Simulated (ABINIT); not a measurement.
# Na2H6Pt (Fm-3m): one start, several treatments of the self-energy, part 2 of 3

Wanted: the gap of Na2H6Pt (Fm-3m) under several approximations, with cost.

ABINIT 10.8.3.22 (patched build); PBEsol and many-body steps on it, plane waves. Known limits of the many-body steps: not at the basis limit; no spin polarisation; d states lean on the start; no spin-orbit coupling; coarse k mesh.

So far. Step 5 (G0W0, Hybertsen-Louie plasmon pole): Against G0W0 in ABINIT (2×2×2 mesh, 93 bands, screening to 122.5 eV, Godby-Needs plasmon pole), the gap moves by +0.352 eV. Step 6 (G0W0, von der Linden-Horsch plasmon pole): Against G0W0 in ABINIT (2×2×2 mesh, 93 bands, screening to 122.5 eV, Godby-Needs plasmon pole), the gap moves by +0.242 eV.

## 7. G0W0, Engel-Farid plasmon pole

Level of this step: G0W0 on PBEsol, plane waves, norm-conserving pseudopotentials (ABINIT).

run.abi

```
acell 3*1.0 Angstrom
rprim 
  0.000000000000 3.629315950000 3.629315950000
  3.629315950000 0.000000000000 3.629315950000
  3.629315950000 3.629315950000 0.000000000000
ntypat 3
znucl 11 1 78
natom 9
typat 1 1 2 2 2 2 2 2 3
xred 
  0.750000000000 0.750000000000 0.750000000000
  0.250000000000 0.250000000000 0.250000000000
  0.774464350000 0.774464350000 0.225535650000
  0.225535650000 0.774464350000 0.225535650000
  0.774464350000 0.225535650000 0.225535650000
  0.225535650000 0.225535650000 0.774464350000
  0.774464350000 0.225535650000 0.774464350000
  0.225535650000 0.774464350000 0.774464350000
  0.000000000000 0.000000000000 0.000000000000
pp_dirpath "pseudos"
pseudos "Na.upf, H.upf, Pt.upf"
ecut 38
ngkpt 2 2 2
nshiftk 1
shiftk 0 0 0
kptopt 1
chksymbreak 0
istwfk *1
occopt 1
irdwfk 1
optdriver 4
nband 93
gwcalctyp 0
ecutsigx 38
symsigma 1
nkptgw 3
kptgw 
  0.5000000000 0.0000000000 0.0000000000
  0.5000000000 0.5000000000 0.0000000000
  0.0000000000 0.0000000000 0.0000000000
bdgw 
  20 23
  20 23
  19 24
ecuteps 4.5
irdscr 1
ppmodel 4
indata_prefix "in"
outdata_prefix "out"
tmpdata_prefix "tmp"
```

Launch:

```sh
> abinit run.abi > log
```

The log of the run:

```text
.Version 10.8.3.22 of ABINIT. v10.8.2 released Aug 2026.

 Symmetries : space group Fm -3 m (#225); Bravais cF (face-center cubic)
[... echo of the input left out ...]
== DATASET  1 ==================================================================
-   mpi_nproc: 1, omp_nthreads: -1 (-1 if OMP is not activated)

--- !DatasetInfo
iteration_state: {dtset: 1, }
dimensions: {natom: 9, nkpt: 3, mband: 93, nsppol: 1, nspinor: 1, nspden: 1, mpw: 7239, }
cutoff_energies: {ecut:  38.0, pawecutdg:  -1.0, }
[...]
Minimum direct gap =   6.5852 [eV], located at k-point      :   0.5000  0.5000  0.0000
   Fundamental gap    =   5.7356 [eV], Top of valence bands at :   0.5000  0.0000  0.0000
                                       Bottom of conduction at :   0.5000  0.5000  0.0000

== END DATASET(S) ==============================================================
================================================================================

 -outvars: echo values of variables after computation  --------
           etotal      0.0000000000E+00
            nband          93
             nkpt           3
          spgroup         225
 [... the other variables as echoed above ...]

 Calculation completed.
```

The job ended after 13 s (1 MPI rank of Arm Neoverse V1, shared host; peak memory 0.35 GiB).

Numbers from this step:

- G0W0 gap on the points computed: 5.736 eV
- starting gap on the mesh: 3.477 eV
- k of the valence top: 0.5, 0, 0
- k of the conduction bottom: 0.5, 0.5, 0
- least direct G0W0 gap on the computed points: 6.585 eV

Against G0W0 in ABINIT (2×2×2 mesh, 93 bands, screening to 122.5 eV, Godby-Needs plasmon pole), the gap moves by +0.080 eV.

## 8. One-shot SEX

This step: one-shot SEX on PBEsol, plane waves, norm-conserving pseudopotentials.

Changes to run.abi since step 7:

```diff
@@ -32,3 +32,3 @@
 nband 93
-gwcalctyp 0
+gwcalctyp 6
 ecutsigx 38
@@ -46,3 +46,2 @@
 irdscr 1
-ppmodel 4
 indata_prefix "in"
```

Launch:

```sh
> abinit run.abi > log
```

The log of the run:

```text
.Version 10.8.3.22 of ABINIT. v10.8.2 released Aug 2026.

 Symmetries : space group Fm -3 m (#225); Bravais cF (face-center cubic)
[... echo of the input left out ...]
== DATASET  1 ==================================================================
-   mpi_nproc: 1, omp_nthreads: -1 (-1 if OMP is not activated)

--- !DatasetInfo
iteration_state: {dtset: 1, }
dimensions: {natom: 9, nkpt: 3, mband: 93, nsppol: 1, nspinor: 1, nspden: 1, mpw: 7239, }
cutoff_energies: {ecut:  38.0, pawecutdg:  -1.0, }
[...]
Minimum direct gap =   6.7498 [eV], located at k-point      :   0.5000  0.5000  0.0000
   Fundamental gap    =   5.6206 [eV], Top of valence bands at :   0.5000  0.0000  0.0000
                                       Bottom of conduction at :   0.5000  0.5000  0.0000

== END DATASET(S) ==============================================================
================================================================================

 -outvars: echo values of variables after computation  --------
           etotal      0.0000000000E+00
            nband          93
             nkpt           3
          spgroup         225
 [... the other variables as echoed above ...]

 Calculation completed.
```

Wall time 7.1 s (1 MPI rank); peak memory 0.35 GiB.

This step gave:

| Property | Result |
| --- | --- |
| quasiparticle gap on the points computed | 5.621 eV |
| starting gap on the mesh | 3.477 eV |
| k of the valence top | 0.5, 0, 0 |
| k of the conduction bottom | 0.5, 0.5, 0 |
| least direct quasiparticle gap on the computed points | 6.750 eV |

Against G0W0 in ABINIT (2×2×2 mesh, 93 bands, screening to 122.5 eV, Godby-Needs plasmon pole), the gap moves by −0.035 eV.

## 9. One-shot COHSEX

This step: one-shot COHSEX on PBEsol, plane waves, norm-conserving pseudopotentials.

Changes to run.abi since step 8:

```diff
@@ -32,3 +32,3 @@
 nband 93
-gwcalctyp 6
+gwcalctyp 7
 ecutsigx 38
```

Launch:

```sh
> abinit run.abi > log
```

The log of the run:

```text
.Version 10.8.3.22 of ABINIT. v10.8.2 released Aug 2026.

 Symmetries : space group Fm -3 m (#225); Bravais cF (face-center cubic)
[... echo of the input left out ...]
== DATASET  1 ==================================================================
-   mpi_nproc: 1, omp_nthreads: -1 (-1 if OMP is not activated)

--- !DatasetInfo
iteration_state: {dtset: 1, }
dimensions: {natom: 9, nkpt: 3, mband: 93, nsppol: 1, nspinor: 1, nspden: 1, mpw: 7239, }
cutoff_energies: {ecut:  38.0, pawecutdg:  -1.0, }
[...]
Minimum direct gap =   7.2220 [eV], located at k-point      :   0.5000  0.5000  0.0000
   Fundamental gap    =   6.4302 [eV], Top of valence bands at :   0.5000  0.0000  0.0000
                                       Bottom of conduction at :   0.5000  0.5000  0.0000

== END DATASET(S) ==============================================================
================================================================================

 -outvars: echo values of variables after computation  --------
           etotal      0.0000000000E+00
            nband          93
             nkpt           3
          spgroup         225
 [... the other variables as echoed above ...]

 Calculation completed.
```

Run time: 7 s. Hardware: 1 MPI rank; peak memory 0.35 GiB.

This step gave:

| Property | Result |
| --- | --- |
| quasiparticle gap on the points computed | 6.431 eV |
| starting gap on the mesh | 3.477 eV |
| k of the valence top | 0.5, 0, 0 |
| k of the conduction bottom | 0.5, 0.5, 0 |
| least direct quasiparticle gap on the computed points | 7.222 eV |

Against G0W0 in ABINIT (2×2×2 mesh, 93 bands, screening to 122.5 eV, Godby-Needs plasmon pole), the gap moves by +0.775 eV.

## 10. One-shot Hartree-Fock

This step: one-shot Hartree-Fock on PBEsol, plane waves, norm-conserving pseudopotentials.

Changes to run.abi since step 9:

```diff
@@ -31,4 +31,4 @@
 optdriver 4
-nband 93
-gwcalctyp 7
+nband 25
+gwcalctyp 5
 ecutsigx 38
@@ -44,4 +44,4 @@
   19 24
-ecuteps 4.5
-irdscr 1
+ixc_sigma 40
+fftgw 31
 indata_prefix "in"
```

Launch:

```sh
> abinit run.abi > log
```

The log of the run:

```text
.Version 10.8.3.22 of ABINIT. v10.8.2 released Aug 2026.

 Symmetries : space group Fm -3 m (#225); Bravais cF (face-center cubic)
[... echo of the input left out ...]
== DATASET  1 ==================================================================
-   mpi_nproc: 1, omp_nthreads: -1 (-1 if OMP is not activated)

--- !DatasetInfo
iteration_state: {dtset: 1, }
dimensions: {natom: 9, nkpt: 3, mband: 25, nsppol: 1, nspinor: 1, nspden: 1, mpw: 7239, }
cutoff_energies: {ecut:  38.0, pawecutdg:  -1.0, }
[...]
Minimum direct gap =  11.3724 [eV], located at k-point      :   0.5000  0.5000  0.0000
   Fundamental gap    =  10.4706 [eV], Top of valence bands at :   0.5000  0.0000  0.0000
                                       Bottom of conduction at :   0.5000  0.5000  0.0000

== END DATASET(S) ==============================================================
================================================================================

 -outvars: echo values of variables after computation  --------
           etotal      0.0000000000E+00
            nband          25
             nkpt           3
          spgroup         225
 [... the other variables as echoed above ...]

 Calculation completed.
```

It took 6.3 s on 1 MPI rank; peak memory 0.32 GiB.

This step gave:

```yaml
quasiparticle_gap_on_the_points_computed: 10.47 eV
starting_gap_on_the_mesh: 3.477 eV
k_of_the_valence_top: 0.5, 0, 0
k_of_the_conduction_bottom: 0.5, 0.5, 0
least_direct_quasiparticle_gap_on_the_computed_points: 11.37 eV
```

Against G0W0 in ABINIT (2×2×2 mesh, 93 bands, screening to 122.5 eV, Godby-Needs plasmon pole), the gap moves by +4.814 eV.

## 11. Screening, 2×2×2 mesh, 93 bands, screening to 122.5 eV

This step: RPA screening on PBEsol, plane waves, norm-conserving pseudopotentials.

Changes to run.abi since step 10:

```diff
@@ -30,18 +30,14 @@
 irdwfk 1
-optdriver 4
-nband 25
-gwcalctyp 5
-ecutsigx 38
-symsigma 1
-nkptgw 3
-kptgw 
-  0.5000000000 0.0000000000 0.0000000000
-  0.5000000000 0.5000000000 0.0000000000
-  0.0000000000 0.0000000000 0.0000000000
-bdgw 
-  20 23
-  20 23
-  19 24
-ixc_sigma 40
-fftgw 31
+optdriver 3
+nband 93
+ecuteps 4.5
+inclvkb 2
+awtr 1
+symchi 1
+gwcalctyp 2
+nfreqre 16
+freqremax 40 eV
+nfreqim 8
+spmeth 1
+nomegasf 120
 indata_prefix "in"
```

Launch:

```sh
> abinit run.abi > log
```

The log of the run:

```text
.Version 10.8.3.22 of ABINIT. v10.8.2 released Aug 2026.

 Symmetries : space group Fm -3 m (#225); Bravais cF (face-center cubic)
[... echo of the input left out ...]
== DATASET  1 ==================================================================
-   mpi_nproc: 1, omp_nthreads: -1 (-1 if OMP is not activated)

--- !DatasetInfo
iteration_state: {dtset: 1, }
dimensions: {natom: 9, nkpt: 3, mband: 93, nsppol: 1, nspinor: 1, nspden: 1, mpw: 7239, }
cutoff_energies: {ecut:  38.0, pawecutdg:  -1.0, }
electrons: {nelect:   4.20000000E+01, charge:   0.00000000E+00, occopt:   1.00000000E+00, tsmear:   1.00000000E-02, }

 SCREENING: Calculation of the susceptibility and dielectric matrices

 Based on a program developped by R.W. Godby, V. Olevano, G. Onida, and L. Reining.
 Incorporated in ABINIT by V. Olevano, G.-M. Rignanese, and M. Torrent.
.Using double precision arithmetic ; gwpc =  8

[... cell and pseudopotentials left out ...]
--------------------------------------------------------------------------------

 ==== K-mesh for the wavefunctions ====
 Number of points in the irreducible wedge :     3
[... list of points left out ...]
 Together with 48 symmetry operations and time-reversal symmetry
 yields     8 points in the full Brillouin Zone.

 ==== Q-mesh for the screening function ====
 Number of points in the irreducible wedge :     3
[... list of points left out ...]
 Together with 48 symmetry operations and time-reversal symmetry
 yields     8 points in the full Brillouin Zone.

 setmesh: FFT mesh size selected  =    36x   36x   36
          total number of points  =        46656

 vcoul_init : cutoff-mode = AUXILIARY_FUNCTION
 q-points for optical limit:   1
     1)      0.000010    0.000020    0.000030

- screening: taking advantage of time-reversal symmetry
- Maximum band index for partially occupied states nbvw = 21
- Remaining bands to be divided among processors   nbcw = 72
- Number of bands treated by each node ~72

 Number of electrons calculated from density =   42.0000; Expected =   42.0000
 average of density, n =  0.065095
 r_s =    1.5421
 omega_plasma =   24.6110 [eV]

 calculating chi0 at frequencies [eV] :
  1    0.000000E+00    0.000000E+00
  2    2.666667E+00    0.000000E+00
  3    5.333333E+00    0.000000E+00
[...]
23    0.000000E+00    6.268001E+01
 24    0.000000E+00    8.825413E+01

--------------------------------------------------------------------------------
  q-point number  1        q = ( 0.000000, 0.000000, 0.000000) [r.l.u.]
--------------------------------------------------------------------------------
[... chi0 elements left out ...]
  [... further frequencies ...]

 No. of calculated frequencies >  15, stop printing
 For q-point:  0.000010 0.000020 0.000030
  dielectric constant =   3.9372
  dielectric constant without local fields =   4.9207

  Average fulfillment of the sum rule on Im[epsilon] for q-point    1 :     46.47  [%]
[... wings left out ...]
  q-point number  2        q = ( 0.500000, 0.000000, 0.000000) [r.l.u.]
--------------------------------------------------------------------------------
[... chi0 elements left out ...]
  [... further frequencies ...]

 No. of calculated frequencies >  15, stop printing
  Average fulfillment of the sum rule on Im[epsilon] for q-point    2 :     53.09  [%]

 [... 1 further q-points ...]
```

It took 45 s on 1 MPI rank; peak memory 0.6 GiB.

Numbers from this step:

| Quantity | Value |
| --- | --- |
| ε∞ with local fields, on this mesh, along the program's q direction | 3.937 |
| the same without local fields | 4.921 |
| plasma frequency | 24.61 eV |
| plane waves in the screening matrix | 283 |

## 12. G0W0, contour deformation

This step: G0W0 on PBEsol, plane waves, norm-conserving pseudopotentials.

Changes to run.abi since step 11:

```diff
@@ -30,14 +30,18 @@
 irdwfk 1
-optdriver 3
+optdriver 4
 nband 93
+gwcalctyp 2
+ecutsigx 38
+symsigma 1
+nkptgw 3
+kptgw 
+  0.5000000000 0.0000000000 0.0000000000
+  0.5000000000 0.5000000000 0.0000000000
+  0.0000000000 0.0000000000 0.0000000000
+bdgw 
+  20 23
+  20 23
+  19 24
 ecuteps 4.5
-inclvkb 2
-awtr 1
-symchi 1
-gwcalctyp 2
-nfreqre 16
-freqremax 40 eV
-nfreqim 8
-spmeth 1
-nomegasf 120
+irdscr 1
 indata_prefix "in"
```

Launch:

```sh
> abinit run.abi > log
```

The log of the run:

```text
.Version 10.8.3.22 of ABINIT. v10.8.2 released Aug 2026.

 Symmetries : space group Fm -3 m (#225); Bravais cF (face-center cubic)
[... echo of the input left out ...]
== DATASET  1 ==================================================================
-   mpi_nproc: 1, omp_nthreads: -1 (-1 if OMP is not activated)

--- !DatasetInfo
iteration_state: {dtset: 1, }
dimensions: {natom: 9, nkpt: 3, mband: 93, nsppol: 1, nspinor: 1, nspden: 1, mpw: 7239, }
cutoff_energies: {ecut:  38.0, pawecutdg:  -1.0, }
[...]
Minimum direct gap =   6.3886 [eV], located at k-point      :   0.5000  0.5000  0.0000
   Fundamental gap    =   5.5537 [eV], Top of valence bands at :   0.5000  0.0000  0.0000
                                       Bottom of conduction at :   0.5000  0.5000  0.0000

== END DATASET(S) ==============================================================
================================================================================

 -outvars: echo values of variables after computation  --------
           etotal      0.0000000000E+00
            nband          93
             nkpt           3
          spgroup         225
 [... the other variables as echoed above ...]

 Calculation completed.
```

It took 17 s on 1 MPI rank; peak memory 0.44 GiB.

This step gave:

* G0W0 gap on the points computed: 5.553 eV
* starting gap on the mesh: 3.477 eV
* k of the valence top: 0.5, 0, 0
* k of the conduction bottom: 0.5, 0.5, 0
* least direct G0W0 gap on the computed points: 6.388 eV

Against G0W0 in ABINIT (2×2×2 mesh, 93 bands, screening to 122.5 eV, Godby-Needs plasmon pole), the gap moves by −0.103 eV.

(Part 2 of 3 ends here.)

[Paths, hosts, dates, memory and timing lines, banners, echoed tables and standing remarks are left out of the program output.]

[Logs are printed without paths, hosts, clocks, repeated set-up lines and the standing remarks that a program may print on its own settings, such as how far it seeks lower states.]

[Runs of the session that timed out or met a known fault of the program may be left out.]

[Hosts, paths, dates, database ids (printed as entryN), source tags and the programs' standing remarks are cut or masked in the printed files.]

[G0W0 gaps are taken among the corrected bands and points alone; a level outside them can change the order at an edge.]

[Where the unnamed code stands beside ABINIT at settings called matched, ABINIT's density can come from a denser mesh and the files from another edition; pairs whose starting gaps differed by over 0.03 eV were left out, so agreement reads better than it is.]
